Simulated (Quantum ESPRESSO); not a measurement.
# CdS (Greenockite): band edges against volume, part 2 of 3

How do the gap and the masses of CdS (Greenockite) follow its volume? The cell was relaxed beforehand at this level; its volume lies 1.4 % under that of the starting entry.

Quantum ESPRESSO 7.5; DFT PBEsol, scalar-relativistic, plane waves, GBRV ultrasoft pseudopotentials.

So far, gap (eV): step 4 (band edges, V/V0 = 1) 1.06; step 6 (cell volume -2.0 %) 1.10; step 8 (cell volume +2.0 %) 1.01.

The database entry behind the starting cell differs from later determinations by our own check (about 0.35 % long), so it need not match the best structure at ambient conditions.

## (9) Cell, V/V0 = 0.96

The cell differs from the one that the last finished run ended in (a 4.155 → 4.072 Å, b 4.155 → 4.072 Å, c 6.759 → 6.623 Å).

relax.in reads:

```
&control
   calculation = 'vc-relax'
   prefix = 'x'
   outdir = './tmp'
   pseudo_dir = './pseudo'
   tprnfor = .true.
   tstress = .true.
   forc_conv_thr = 1.5d-04
   etot_conv_thr = 1.0d-06
   nstep = 40
/
&system
   ibrav = 0
   nat = 4
   ntyp = 2
   ecutwfc = 40.0
   ecutrho = 240.0
   occupations = 'smearing'
   smearing = 'gaussian'
   degauss = 0.001
/
&electrons
   conv_thr = 1.0d-10
   mixing_beta = 0.7
   electron_maxstep = 100
/
&ions
/
&cell
   press_conv_thr = 0.1
   cell_dofree = 'shape'
/
ATOMIC_SPECIES
 Cd    112.4140  Cd.upf
 S      32.0600  S.upf
CELL_PARAMETERS angstrom
     4.072300811    0.000000000    0.000000000
    -2.036150406    3.526715954    0.000000000
     0.000000000    0.000000000    6.623305195
ATOMIC_POSITIONS crystal
 Cd     0.333333333   0.666666667  -0.000788717
 Cd     0.666666667   0.333333333   0.499211283
 S      0.333333333   0.666666667   0.375788717
 S      0.666666667   0.333333333   0.875788717
K_POINTS automatic
 6 6 4 0 0 0
```

The run is started by

```bash
OMP_NUM_THREADS=1 mpirun -n 4 pw.x -nk 4 -in relax.in > relax.out
```

Log:

```text
[banner, memory and clock lines left out]
Program PWSCF v.7.5

     Message from routine setup:
     using ibrav=0 with symmetry is DISCOURAGED, use correct ibrav instead

     G-vector sticks info

     bravais-lattice index     =            0
     lattice parameter (alat)  =       7.6955  a.u.
     unit-cell volume          =     641.9212 (a.u.)^3
     number of atoms/cell      =            4
     number of atomic types    =            2
[...]
Total force =     0.000207     Total SCF correction =     0.000002

     Computing stress (Cartesian axis) and pressure

     negative rho (up, down):  4.211E-02 0.000E+00
          total   stress  (Ry/bohr**3)                   (kbar)     P=       27.26
[...]
0.00000000   0.00018502   0.00000000            0.00       27.22        0.00
   0.00000000   0.00000000   0.00018579            0.00        0.00       27.33

     XML data file, charge density, pseudopotentials, collected wavefunctions
[key lines of the parts left out:]
!    total energy              =    -277.17091395 Ry
the Fermi energy is     7.0464 ev
convergence has been achieved in  12 iterations
```

Elapsed: 41 s, on 4 MPI ranks of Arm Neoverse N1, shared host; peak memory 0.13 GiB.

Little changed from the start: no atom moved by 0.005 Å and no cell edge by 0.1 %.

The pressure is 2.73 GPa.

## (10) Band edges, V/V0 = 0.96

bands.in reads:

```
&control
  verbosity = 'high'
   calculation = 'bands'
   prefix = 'x'
   outdir = './tmp'
   pseudo_dir = './pseudo'
/
&system
  nbnd = 28
   ibrav = 0
   nat = 4
   ntyp = 2
   ecutwfc = 40.0
   ecutrho = 240.0
   occupations = 'smearing'
   smearing = 'gaussian'
   degauss = 0.001
/
&electrons
  diago_full_acc = .true.
  diago_thr_init = 1.0d-9
   conv_thr = 1.0d-10
   mixing_beta = 0.7
   electron_maxstep = 100
/
ATOMIC_SPECIES
 Cd    112.4140  Cd.upf
 S      32.0600  S.upf
CELL_PARAMETERS angstrom
     4.072300811    0.000000000    0.000000000
    -2.036150406    3.526715954    0.000000000
     0.000000000    0.000000000    6.623305195
ATOMIC_POSITIONS crystal
 Cd     0.333333333   0.666666667  -0.000788717
 Cd     0.666666667   0.333333333   0.499211283
 S      0.333333333   0.666666667   0.375788717
 S      0.666666667   0.333333333   0.875788717
K_POINTS crystal
 106
   0.000000000  0.000000000  0.000000000 1
   0.005185014 -0.002592507  0.000000000 1
   0.000000000  0.004490354  0.000000000 1
   0.000000000  0.000000000  0.008433054 1
   0.003666359  0.001341980  0.000000000 1
   0.003666359 -0.005008339  0.000000000 1
   0.003666359 -0.001833179  0.005963070 1
   0.003666359 -0.001833179 -0.005963070 1
      [... 98 more points cut here ...]
```

The run is started by

```bash
OMP_NUM_THREADS=1 mpirun -n 4 pw.x -nk 4 -in bands.in > bands.out
```

Log:

```text
[banner, memory and clock lines left out]
Program PWSCF v.7.5

     Atomic positions and unit cell read from directory:
     ./tmp/x.save/

     Message from routine setup:
     using ibrav=0 with symmetry is DISCOURAGED, use correct ibrav instead

     G-vector sticks info

     bravais-lattice index     =            0
     lattice parameter (alat)  =       7.6955  a.u.
     unit-cell volume          =     641.9212 (a.u.)^3
     number of atoms/cell      =            4
     number of atomic types    =            2
     number of electrons       =        36.00
[...]
13.5498  13.7662  15.8862  15.8885

          k = 0.0000 0.0052 0.0000 (  2767 PWs)   bands (ev):

[...]
13.5498  13.7662  15.8862  15.8885

          k = 0.0000 0.0000 0.0052 (  2767 PWs)   bands (ev):

[...]
13.5489  13.7655  15.8897  15.8897

     [... levels at further points cut ...]
          k = 0.0112-0.0112-0.0112 (  2763 PWs)   bands (ev):

[...]
-1.3035  -1.1961  -1.1956  -0.8205   1.3295   5.2240   5.2311   6.0110
     6.0662   6.0804   7.2521   8.7822  12.3869  12.3997  12.6933  13.5404
    13.5519  13.7605  15.8656  15.8867

     XML data file, pseudopotentials, collected wavefunctions
```

It took 48 s on 4 MPI ranks; peak memory 0.13 GiB.

Principal masses from central differences at 0.008 and 0.03 1/Å; none where several bands meet, where no mass tensor could be fitted or where the gap at the point is too small for a parabola; 0.04 and 0.08 1/Å away from Γ, extrapolated to zero step, since the plane-wave count jumps with k. Band extrema:

```
      band  point  k1  k2  k3  valleys in the zone  degeneracy  E - E_VBM (eV)  direct gap there (eV)  m1 (m_e)  m2 (m_e)  m3 (m_e)  DOS mass of one valley (m_e)  conductivity mass (m_e)  non-parabolicity (1/eV)
conduction      Γ   0   0   0                    1           1           1.142                  1.142     0.117     0.124     0.124                         0.122                    0.122                     0.83
   valence      Γ   0   0   0                    1           2               0                  1.142         -         -         -                             -                        -                        -
```

The gap is 1.142 eV, +86 meV against the first member of the series.

## (11) Cell, V/V0 = 1.04

The cell differs from the one that the last finished run ended in (a 4.072 → 4.182 Å, b 4.072 → 4.182 Å, c 6.623 → 6.802 Å).

Edit relax.in of step 9 so:

```diff
@@ -36,5 +36,5 @@
 CELL_PARAMETERS angstrom
-     4.072300811    0.000000000    0.000000000
-    -2.036150406    3.526715954    0.000000000
-     0.000000000    0.000000000    6.623305195
+     4.182415926    0.000000000    0.000000000
+    -2.091207963    3.622078441    0.000000000
+     0.000000000    0.000000000    6.802399531
 ATOMIC_POSITIONS crystal
```

The run is started by

```bash
OMP_NUM_THREADS=1 mpirun -n 4 pw.x -nk 4 -in relax.in > relax.out
```

Log:

```text
[banner, memory and clock lines left out]
Program PWSCF v.7.5

     Message from routine setup:
     using ibrav=0 with symmetry is DISCOURAGED, use correct ibrav instead

     G-vector sticks info

     bravais-lattice index     =            0
     lattice parameter (alat)  =       7.9036  a.u.
     unit-cell volume          =     695.4146 (a.u.)^3
     number of atoms/cell      =            4
     number of atomic types    =            2
[...]
Total force =     0.000207     Total SCF correction =     0.000002

     Computing stress (Cartesian axis) and pressure

     negative rho (up, down):  4.264E-02 0.000E+00
          total   stress  (Ry/bohr**3)                   (kbar)     P=      -22.41
[...]
0.00000000  -0.00015257   0.00000000            0.00      -22.44        0.00
   0.00000000   0.00000000  -0.00015193            0.00        0.00      -22.35

     XML data file, charge density, pseudopotentials, collected wavefunctions
[key lines of the parts left out:]
!    total energy              =    -277.17189597 Ry
the Fermi energy is     5.4751 ev
convergence has been achieved in  11 iterations
```

Run time: 41 s. Hardware: 4 MPI ranks; peak memory 0.13 GiB; 2.7 min of CPU time.

The pressure is -2.24 GPa.

## (12) Band edges, V/V0 = 1.04

bands.in reads:

```
&control
  verbosity = 'high'
   calculation = 'bands'
   prefix = 'x'
   outdir = './tmp'
   pseudo_dir = './pseudo'
/
&system
  nbnd = 28
   ibrav = 0
   nat = 4
   ntyp = 2
   ecutwfc = 40.0
   ecutrho = 240.0
   occupations = 'smearing'
   smearing = 'gaussian'
   degauss = 0.001
/
&electrons
  diago_full_acc = .true.
  diago_thr_init = 1.0d-9
   conv_thr = 1.0d-10
   mixing_beta = 0.7
   electron_maxstep = 100
/
ATOMIC_SPECIES
 Cd    112.4140  Cd.upf
 S      32.0600  S.upf
CELL_PARAMETERS angstrom
     4.182415926    0.000000000    0.000000000
    -2.091207963    3.622078441    0.000000000
     0.000000000    0.000000000    6.802399531
ATOMIC_POSITIONS crystal
 Cd     0.333333333   0.666666667  -0.000788717
 Cd     0.666666667   0.333333333   0.499211283
 S      0.333333333   0.666666667   0.375788717
 S      0.666666667   0.333333333   0.875788717
K_POINTS crystal
 106
   0.000000000  0.000000000  0.000000000 1
   0.005325217 -0.002662609  0.000000000 1
   0.000000000  0.004611774  0.000000000 1
   0.000000000  0.000000000  0.008661084 1
   0.003765497  0.001378268  0.000000000 1
   0.003765497 -0.005143765  0.000000000 1
   0.003765497 -0.001882749  0.006124311 1
   0.003765497 -0.001882749 -0.006124311 1
      [... 98 more points cut here ...]
```

The run is started by

```bash
OMP_NUM_THREADS=1 mpirun -n 4 pw.x -nk 4 -in bands.in > bands.out
```

Log:

```text
[banner, memory and clock lines left out]
Program PWSCF v.7.5

     Atomic positions and unit cell read from directory:
     ./tmp/x.save/

     Message from routine setup:
     using ibrav=0 with symmetry is DISCOURAGED, use correct ibrav instead

     G-vector sticks info

     bravais-lattice index     =            0
     lattice parameter (alat)  =       7.9036  a.u.
     unit-cell volume          =     695.4146 (a.u.)^3
     number of atoms/cell      =            4
     number of atomic types    =            2
     number of electrons       =        36.00
[...]
12.4649  12.4700  14.8032  14.8057

          k = 0.0000 0.0053 0.0000 (  2947 PWs)   bands (ev):

[...]
12.4649  12.4700  14.8032  14.8057

          k = 0.0000 0.0000 0.0053 (  2947 PWs)   bands (ev):

[...]
12.4641  12.4665  14.8068  14.8068

     [... levels at further points cut ...]
          k = 0.0115-0.0115-0.0115 (  2945 PWs)   bands (ev):

[...]
-2.1321  -2.0476  -2.0472  -1.7330   0.7931   4.3061   4.3129   4.9875
     5.0309   5.0449   6.0491   7.6558  11.3759  11.3884  11.6793  12.4438
    12.4669  12.4738  14.7817  14.8040

     XML data file, pseudopotentials, collected wavefunctions
```

It took 52 s on 4 MPI ranks; peak memory 0.13 GiB.

Principal masses from central differences at 0.008 and 0.03 1/Å; none where several bands meet, where no mass tensor could be fitted or where the gap at the point is too small for a parabola; 0.04 and 0.08 1/Å away from Γ, extrapolated to zero step, since the plane-wave count jumps with k. Band extrema:

```
      band  point  k1  k2  k3  valleys in the zone  degeneracy  E - E_VBM (eV)  direct gap there (eV)  m1 (m_e)  m2 (m_e)  m3 (m_e)  DOS mass of one valley (m_e)  conductivity mass (m_e)  non-parabolicity (1/eV)
conduction      Γ   0   0   0                    1           1          0.9717                 0.9717     0.105     0.112     0.112                         0.109                    0.109                     0.96
   valence      Γ   0   0   0                    1           2               0                 0.9717         -         -         -                             -                        -                        -
```

The gap is 0.972 eV, -85 meV against the first member of the series.

## (13) Cell, V/V0 = 0.94

The cell differs from the one that the last finished run ended in (a 4.182 → 4.044 Å, b 4.182 → 4.044 Å, c 6.802 → 6.577 Å).

Edit relax.in of step 11 so:

```diff
@@ -36,5 +36,5 @@
 CELL_PARAMETERS angstrom
-     4.182415926    0.000000000    0.000000000
-    -2.091207963    3.622078441    0.000000000
-     0.000000000    0.000000000    6.802399531
+     4.043822252    0.000000000    0.000000000
+    -2.021911126    3.502052798    0.000000000
+     0.000000000    0.000000000    6.576986860
 ATOMIC_POSITIONS crystal
```

The run is started by

```bash
OMP_NUM_THREADS=1 mpirun -n 4 pw.x -nk 4 -in relax.in > relax.out
```

Log:

```text
[banner, memory and clock lines left out]
Program PWSCF v.7.5

     Message from routine setup:
     using ibrav=0 with symmetry is DISCOURAGED, use correct ibrav instead

     G-vector sticks info

     bravais-lattice index     =            0
     lattice parameter (alat)  =       7.6417  a.u.
     unit-cell volume          =     628.5478 (a.u.)^3
     number of atoms/cell      =            4
     number of atomic types    =            2
[...]
Total force =     0.000079     Total SCF correction =     0.000000

     Computing stress (Cartesian axis) and pressure

     negative rho (up, down):  4.197E-02 0.000E+00
          total   stress  (Ry/bohr**3)                   (kbar)     P=       43.53
[...]
0.00000000   0.00029552   0.00000000            0.00       43.47        0.00
  -0.00000000  -0.00000000   0.00029672           -0.00       -0.00       43.65

     XML data file, charge density, pseudopotentials, collected wavefunctions
[key lines of the parts left out:]
!    total energy              =    -277.16749885 Ry
the Fermi energy is     7.3128 ev
convergence has been achieved in  15 iterations
```

It took 1.9 min on 4 MPI ranks; peak memory 0.13 GiB; 7.8 min of CPU time.

The pressure is 4.35 GPa.

## (14) Band edges, V/V0 = 0.94

bands.in reads:

```
&control
  verbosity = 'high'
   calculation = 'bands'
   prefix = 'x'
   outdir = './tmp'
   pseudo_dir = './pseudo'
/
&system
  nbnd = 28
   ibrav = 0
   nat = 4
   ntyp = 2
   ecutwfc = 40.0
   ecutrho = 240.0
   occupations = 'smearing'
   smearing = 'gaussian'
   degauss = 0.001
/
&electrons
  diago_full_acc = .true.
  diago_thr_init = 1.0d-9
   conv_thr = 1.0d-10
   mixing_beta = 0.7
   electron_maxstep = 100
/
ATOMIC_SPECIES
 Cd    112.4140  Cd.upf
 S      32.0600  S.upf
CELL_PARAMETERS angstrom
     4.042230485    0.000000000    0.000000000
    -2.021115242    3.500674287    0.000000000
     0.000000000    0.000000000    6.582167709
ATOMIC_POSITIONS crystal
 Cd     0.333333333   0.666666667  -0.000564602
 Cd     0.666666667   0.333333333   0.499435398
 S      0.333333333   0.666666667   0.375564602
 S      0.666666667   0.333333333   0.875564602
K_POINTS crystal
 106
   0.000000000  0.000000000  0.000000000 1
   0.005146728 -0.002573364  0.000000000 1
   0.000000000  0.004457197  0.000000000 1
   0.000000000  0.000000000  0.008380676 1
   0.003639286  0.001332071  0.000000000 1
   0.003639286 -0.004971357  0.000000000 1
   0.003639286 -0.001819643  0.005926033 1
   0.003639286 -0.001819643 -0.005926033 1
      [... 98 more points cut here ...]
```

The run is started by

```bash
OMP_NUM_THREADS=1 mpirun -n 4 pw.x -nk 4 -in bands.in > bands.out
```

Log:

```text
[banner, memory and clock lines left out]
Program PWSCF v.7.5

     Atomic positions and unit cell read from directory:
     ./tmp/x.save/
     Atomic positions from file used, from input discarded

     Message from routine setup:
     using ibrav=0 with symmetry is DISCOURAGED, use correct ibrav instead

     G-vector sticks info

     bravais-lattice index     =            0
     lattice parameter (alat)  =       7.6417  a.u.
     unit-cell volume          =     628.5478 (a.u.)^3
     number of atoms/cell      =            4
     number of atomic types    =            2
[...]
13.8518  14.1148  16.1887  16.1911

          k =-0.0000 0.0051 0.0000 (  2731 PWs)   bands (ev):

[...]
13.8518  14.1148  16.1887  16.1911

          k = 0.0000 0.0000 0.0051 (  2731 PWs)   bands (ev):

[...]
13.8509  14.1141  16.1922  16.1922

     [... levels at further points cut ...]
          k = 0.0111-0.0111-0.0111 (  2727 PWs)   bands (ev):

[...]
-1.0796  -0.9660  -0.9654  -0.5755   1.4731   5.4825   5.4896   6.2951
     6.3579   6.3722   7.5836   9.1031  12.6707  12.6837  12.9594  13.8425
    13.8539  14.1088  16.1683  16.1892

     XML data file, pseudopotentials, collected wavefunctions
```

The job ended after 51 s (4 MPI ranks; peak memory 0.13 GiB).

Principal masses from central differences at 0.008 and 0.03 1/Å; none where several bands meet, where no mass tensor could be fitted or where the gap at the point is too small for a parabola; 0.04 and 0.08 1/Å away from Γ, extrapolated to zero step, since the plane-wave count jumps with k. Band extrema:

```
      band  point  k1  k2  k3  valleys in the zone  degeneracy  E - E_VBM (eV)  direct gap there (eV)  m1 (m_e)  m2 (m_e)  m3 (m_e)  DOS mass of one valley (m_e)  conductivity mass (m_e)  non-parabolicity (1/eV)
conduction      Γ   0   0   0                    1           1           1.182                  1.182     0.119     0.128     0.128                         0.125                    0.125                      0.8
   valence      Γ   0   0   0                    1           2               0                  1.182         -         -         -                             -                        -                        -
```

The gap is 1.182 eV, +126 meV against the first member of the series.

## (15) Cell, V/V0 = 1.06

The cell differs from the one that the last finished run ended in (a 4.042 → 4.209 Å, b 4.042 → 4.209 Å, c 6.582 → 6.846 Å).

Edit relax.in of step 13 so:

```diff
@@ -36,5 +36,5 @@
 CELL_PARAMETERS angstrom
-     4.043822252    0.000000000    0.000000000
-    -2.021911126    3.502052798    0.000000000
-     0.000000000    0.000000000    6.576986860
+     4.209056236    0.000000000    0.000000000
+    -2.104528118    3.645149626    0.000000000
+     0.000000000    0.000000000    6.845728084
 ATOMIC_POSITIONS crystal
```

The run is started by

```bash
OMP_NUM_THREADS=1 mpirun -n 4 pw.x -nk 4 -in relax.in > relax.out
```

Log:

```text
[banner, memory and clock lines left out]
Program PWSCF v.7.5

     Message from routine setup:
     using ibrav=0 with symmetry is DISCOURAGED, use correct ibrav instead

     G-vector sticks info

     bravais-lattice index     =            0
     lattice parameter (alat)  =       7.9540  a.u.
     unit-cell volume          =     708.7880 (a.u.)^3
     number of atoms/cell      =            4
     number of atomic types    =            2
[...]
Total force =     0.000273     Total SCF correction =     0.000000

     Computing stress (Cartesian axis) and pressure

     negative rho (up, down):  4.272E-02 0.000E+00
          total   stress  (Ry/bohr**3)                   (kbar)     P=      -31.75
[...]
0.00000000  -0.00021609   0.00000000            0.00      -31.79        0.00
  -0.00000000  -0.00000000  -0.00021530           -0.00       -0.00      -31.67

     XML data file, charge density, pseudopotentials, collected wavefunctions
[key lines of the parts left out:]
!    total energy              =    -277.16960396 Ry
the Fermi energy is     5.2607 ev
convergence has been achieved in  12 iterations
```

Elapsed: 52 s, on 4 MPI ranks; peak memory 0.13 GiB.

The pressure is -3.18 GPa.

[end of part 2 of 3]

[Launcher and loader lines and one remark on files are left out of these logs.]

[Logs are printed without paths, hosts, clocks, repeated set-up lines and the standing remarks that a program may print on its own settings, such as how far it seeks lower states.]

[Hosts, paths, dates, database ids (printed as entryN), source tags and the programs' standing remarks are cut or masked in the printed files.]
